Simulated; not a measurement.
# The substitutional impurity As_Al in Al2O3 (R-3c) at charge 0, part 2 of 2

One charge state (0) of a substitutional impurity in Al2O3 (R-3c), run in a cell of 80 host atoms with 1 Al taken out and 1 As put in.

Plane-wave PAW DFT, PBEsol; relaxation and single points of a defect supercell.

So far: Starting point; Relaxing the atoms, PBEsol.

**3. Single point on the relaxed structure**

Level of this step: plane-wave PAW DFT, PBEsol; single point of a neutral defect supercell on the structure relaxed with PBEsol; PAW set soft_1.

Defect states can disperse in a cell of this size, so the energy is taken again at a 2×2×2 shifted mesh, on the relaxed structure. This run also reports how far each state near the gap is spread.

The sampling is now a 2×2×2 shifted mesh.

q0.point/input.yaml

```yaml
crystal:
  checkpoint: "../q0.relax.run"
  host: checkpoint
basis:
  ecutwfc: 420
  xc_grid: 2
hamiltonian:
  xc: pbesol
  pseudopotentials: { kind: paw, paw: { folder: soft_1 }, xc_functional: pbe }
kpoints:
  mp_grid: { grid: [2, 2, 2], shift: [0.5, 0.5, 0.5] }
scf:
  occupations: { method: fermi_dirac, width: 0.01 }
  max_iter: 100
output:
  forces: true
  eigenvalues: true
  charged_corrections:
    epsilon: [3.29, 3.29, 3.26]
    static_epsilon: [9.66, 9.66, 11.75]
    defect_position: [0.426023, 0.426023, 0.426023]
  eigenstates: { localisation: true }
  populations: true
  band_densities: [{ bands: [v1, v1] }, { bands: [c1, c1] }]
  write_density: true
  write_potential: true
  volumetric_format: npy
checkpoint:
  read: "../q0.relax.run"
  write: "../q0.point.run"
  compress: false
  write_wavefunctions: false
  write_every: 100000
```

Started as:

```
dft run input.yaml --threads 4 --pin off --max-ram 7536MiB --backend cpu --events-out ev --progress --plain --runs-dir out
```

Numbers of over 12 decimals in the logs are rounded to 6 here.

Output:

```text
[...]
crystal.checkpoint: the structure is that of <dir>, a `relax` run, at its step 5: its result, under pbesol at a charge of 0 e; 80 atoms read, 0 with a starting moment; crystal.structure_sha256 for this input is
[...]
Crystal: 80 atoms, lattice volume = 684.717 Å³
Basis set: ecut = 420 eV, 13355 PW (Γ), exchange–correlation on 144×144×144 points (8 copies of the dense FFT grid, shifted against one another)
Bands: 278, of which v1, the nominal top of the filled ones, is band 198 counted from 1 (197 counted from 0)
Symmetry: 1 space group operations
[...]
k-points: 4 of 8 (time reversal used)
[...]
Stability of the state it starts from, as read at its close in the unpolarized treatment: not read negative (Ritz values of 1 − χ₀K, real part plus size of imaginary part, from 1.1 to 1.6, by its mixing steps under no symmetry)
[...]
iter 1 solved again at ethr=2.68e-7 eV; its pass at ethr=3.10e-3 eV (dr2=1.06e-3 eV) is discarded
[...]
SCF iter   6: F=-48112.601769 eV  HF=-48112.601769 eV  |F-HF|=4.80e-10  |Δ(HF+E_count)|=   7.10e-8  Δρ=2.20e-6  dr2=2.79e-8  ethr=2.53e-11  ⟨swp⟩=11.0  Hψ=7552  notcnv=0
SCF 1 converged in 6 iterations: F = -48112.601769 eV  dr2 = 2.79e-8
[...]
SCF converged after 6 iterations
Free energy (F): -48112.601769 eV
[...]
Internal energy: -48112.601769 eV  (E = F + TS)
E sigma→0 (E₀):  -48112.601769 eV
Fermi energy:    11.783041 eV
[...]
--- Forces (eV/Å), atoms counted from 1 ---
  atom   1  Al     0.00172848    -0.00003053     0.01876852
  atom   2  As    -0.00154632     0.00343613    -0.03881470
  [... 15 atoms left out ...]
  atom  18  O      0.00001851    -0.01980788    -0.02464332
  [... 1 atom left out ...]
  atom  20  O      0.00285224    -0.00072843     0.04424008
  [... 4 atoms left out ...]
  atom  25  O     -0.01584219     0.00994532    -0.02221707
  atom  26  O     -0.00170891    -0.00444084     0.04349042
  [... 6 atoms left out ...]
  atom  33  Al     0.01231481     0.00764562     0.00042496
  [... 13 atoms left out ...]
  atom  47  O      0.01678485     0.00873994    -0.02271229
  [... 1 atom left out ...]
  atom  49  O     -0.00099124     0.00242459     0.04527907
  [... 3 atoms left out ...]
  atom  53  Al    -0.01425416     0.00792658    -0.00087134
  [... 27 atoms left out ...]
  max |Σ_I F_I| component: 9.81e-6 eV/Å
--- Band table (eV) ---
[...]
[... further k-points left out ...]
--- Löwdin populations: 80 sites ---
  site symbol       q [e]
     0     Al      1.7671
     1     As     13.7163
  [... 15 atoms left out ...]
    17      O      6.7454
  [... 1 atom left out ...]
    19      O      6.7393
  [... 4 atoms left out ...]
    24      O      6.7457
    25      O      6.7395
  [... 6 atoms left out ...]
    32     Al      1.7606
  [... 13 atoms left out ...]
    46      O      6.7456
  [... 1 atom left out ...]
    48      O      6.7392
  [... 3 atoms left out ...]
    52     Al      1.7606
  [... 27 atoms left out ...]
  spilling = 0.007716 (of n_electrons = 396.000000)
--- Band densities, each state counted as filled ---
  window                                       electrons  max residual (eV)  cut levels
  bands: [v1, v1]                               2.000000             3.3e-9           0
  bands: [c1, c1]                               2.000000             5.0e-5           0
```

The job ended after 69 s (4 threads of Arm Neoverse V1, shared host; peak memory 3.6 GiB).

Under PBEsol at a 2×2×2 shifted mesh the largest force component on this structure is 0.05 eV/Å.

From eigenstates.tsv, first k-point; energies on the run's zero. The participation number counts the atoms that a state is spread over, of 80; bands count from 0.

```tsv
spin	band	energy (eV)	occupation	participation	largest share on	share
both	192	7.425	2.00	32.4	O67	0.07
both	193	7.446	2.00	43.8	O79	0.05
both	194	7.505	2.00	30.9	O59	0.08
both	195	7.627	2.00	49.6	O76	0.03
both	196	7.636	2.00	49.0	O79	0.03
both	197	9.780	2.00	8.0	As2	0.23
both	198	13.677	0.00	5.6	As2	0.40
both	199	14.256	0.00	71.0	As2	0.05
both	200	14.557	0.00	5.1	As2	0.40
both	201	14.569	0.00	5.1	As2	0.41
both	202	15.675	0.00	77.8	O5	0.02
```

Under PBEsol at the first k-point of a 2×2×2 shifted mesh, the highest filled state is spread over 8 of 80 atoms, and the lowest empty one, 3.90 eV above it, is spread over 6 of 80 atoms.

Löwdin populations of the atoms near the centre, and their excess over far atoms of the same element, which can also hold differences between inequivalent host sites (the log counts sites from 0):

```tsv
atom	distance from the centre (Å)	electrons	excess
As2	0.11	13.716	-
O20	2.06	6.739	-0.035
O49	2.06	6.739	-0.035
O26	2.07	6.739	-0.035
O18	2.07	6.745	-0.029
O25	2.07	6.746	-0.029
O47	2.08	6.746	-0.029
Al1	2.66	1.767	0.022
```

Smooth density of the highest filled band in the ac plane at fractional y = 0.426, through the centre, with atoms of As and O and Al within 0.45 Å of it.

Ten even steps from '0' (-0.16 Å⁻³) to '9' (0.19 Å⁻³), each cell a mean:
```
44444444444444444444444444444
44444444444444444444444444444
44444444444444444444444444444
44444444444444444444444444444
44444444444444444444444444444
44444555444444444444444444444
44444566444444444444444444444
44444455554444444444444444444
44444445995444444444444444444
44444444675444444444444444444
44444444444554444444444444444
44444444457776544444444444444
44444444458647754444444444444
44444444447701864444444444444
44444444445776875444444444444
44444444444567875444444444444
44444444444444554444444444444
44444444444445544444444444444
44444444444444675444444444444
44444444444444555444444444444
44444444444444555444444444444
44444444444444455444444444444
44444444444444444444444444444
44444444444444444444444444444
```
Columns run along a (10.3 Å), rows up along c (10.3 Å). Atoms in or near the plane, at fractional coordinates: As at (0.43, 0.43), O at (0.03, 0.22), O at (0.28, 0.13), Al at (0.43, 0.93), O at (0.03, 0.72), O at (0.26, 0.65), Al at (0.93, 0.43), O at (0.53, 0.21), O at (0.78, 0.13), Al at (0.93, 0.93), O at (0.53, 0.72), O at (0.78, 0.62).

Smooth density of the lowest empty band in the ac plane at fractional y = 0.426, through the centre, with atoms of As and O and Al within 0.45 Å of it.

Ten even steps from '_' (-0.05 Å⁻³) to '@' (0.37 Å⁻³), each cell a mean:
```
..........................................................
..........................................................
..........................................................
..........................................................
..........................................................
..........................................................
..........................................................
..........................................................
................::::......................................
........................::::..............................
......................::====--::..........................
................::::..::**%%**--::........................
................::==++::::##@@**--::......................
..................--##++__..****==::......................
....................++%%**--::----::......................
....................::==**++::............................
........................::::::............................
..........................................................
............................--::..........................
..........................................................
..........................................................
..........................................................
..........................................................
..........................................................
```
Columns run along a (10.3 Å), rows up along c (10.3 Å). Atoms in or near the plane, at fractional coordinates: As at (0.43, 0.43), O at (0.03, 0.22), O at (0.28, 0.13), Al at (0.43, 0.93), O at (0.03, 0.72), O at (0.26, 0.65), Al at (0.93, 0.43), O at (0.53, 0.21), O at (0.78, 0.13), Al at (0.93, 0.93), O at (0.53, 0.72), O at (0.78, 0.62).

Electrostatic potential energy in the ac plane at fractional y = 0.426, through the centre, with atoms of As and O and Al within 0.45 Å of it. With pseudopotentials it is smooth inside the atoms' cores, unlike the true potential.

Ten even steps from '0' (-23 eV) to '9' (14 eV), each cell a mean:
```
89999999865775699999998746865
58999988875799579999988866996
47999887886578558999887875687
47899876678755458999866788654
78999875567887778999865568877
58999987557885479999975557873
03899952477883016999976667871
00589950048998202789940168995
75788983017999865788961018999
99988898657999999888896217999
99999999876679999999998767899
99999999853445899999998754568
89999999854996489999999746865
58999988874799658999988865997
47999887887479747999887885687
46899876678754447899876788654
78899875457887678999865568877
58999986556886589999976557873
03899986667883016999976667871
10589971048997102799940168995
75688984005999743788961018999
99988898414899999888996227999
99999999876789999999998767899
99999999864557999999998754568
```
Columns run along a (10.3 Å; values clipped at the 3rd and 97th percentile), rows up along c (10.3 Å). Atoms in or near the plane, at fractional coordinates: As at (0.43, 0.43), O at (0.03, 0.22), O at (0.28, 0.13), Al at (0.43, 0.93), O at (0.03, 0.72), O at (0.26, 0.65), Al at (0.93, 0.43), O at (0.53, 0.21), O at (0.78, 0.13), Al at (0.93, 0.93), O at (0.53, 0.72), O at (0.78, 0.62).

**4. Results**

```
charge                                                                 : 0
total moment                                                           : none, the run has no spin polarisation
energy gained in the first finished relaxation of this state as set up : 3.92 eV, from the randomly displaced start
largest displacement from the ideal sites                              : 0.21 Å
neighbours of As2                                                      : O 2.02, O 2.02, O 2.02, O 2.15, O 2.15, O 2.15 Å
move of As2 off its site                                               : 0.11 Å
highest filled state at the first k-point                              : spread over 8 of 80 atoms
lowest empty state at the first k-point                                : 3.90 eV above it, spread over 6 of 80 atoms
```

At charge 0 the cell relaxes by 3.92 eV from its start (a figure that depends in part on that start) in its first finished relaxation; after the last one (PBEsol) atoms stand up to 0.21 Å from the ideal sites; at the first k-point the highest filled state is spread over 8 of 80 atoms and the lowest empty one lies 3.90 eV above it. place-levels (PBEsol) holds charge 0 at 0 μB, and puts (+1/0) at 2.24 eV (no change of the lowest state) and (0/−1) at 5.16 eV above the valence top, with a gap of 6.04 eV. The energy fell by 3.917 eV from the randomly displaced start; against the sites as typed, O26 ends farthest off, by 0.21 Å, once the mean shift is taken out. Limits: PBEsol makes the gap too small and tends to spread out bound carriers.

[Logs are printed without paths, hosts, clocks, repeated set-up lines and the standing remarks that a program may print on its own settings, such as how far it seeks lower states.]

[Hosts, paths, dates, database ids (printed as entryN), source tags and the programs' standing remarks are cut or masked in the printed files.]

[A defect's name tells the site on which it was built; relaxed atoms can leave that site.]

[For some hosts the program warned that the k-mesh of the response run may be too coarse for force constants and the static dielectric constant; such warnings are not shown here.]
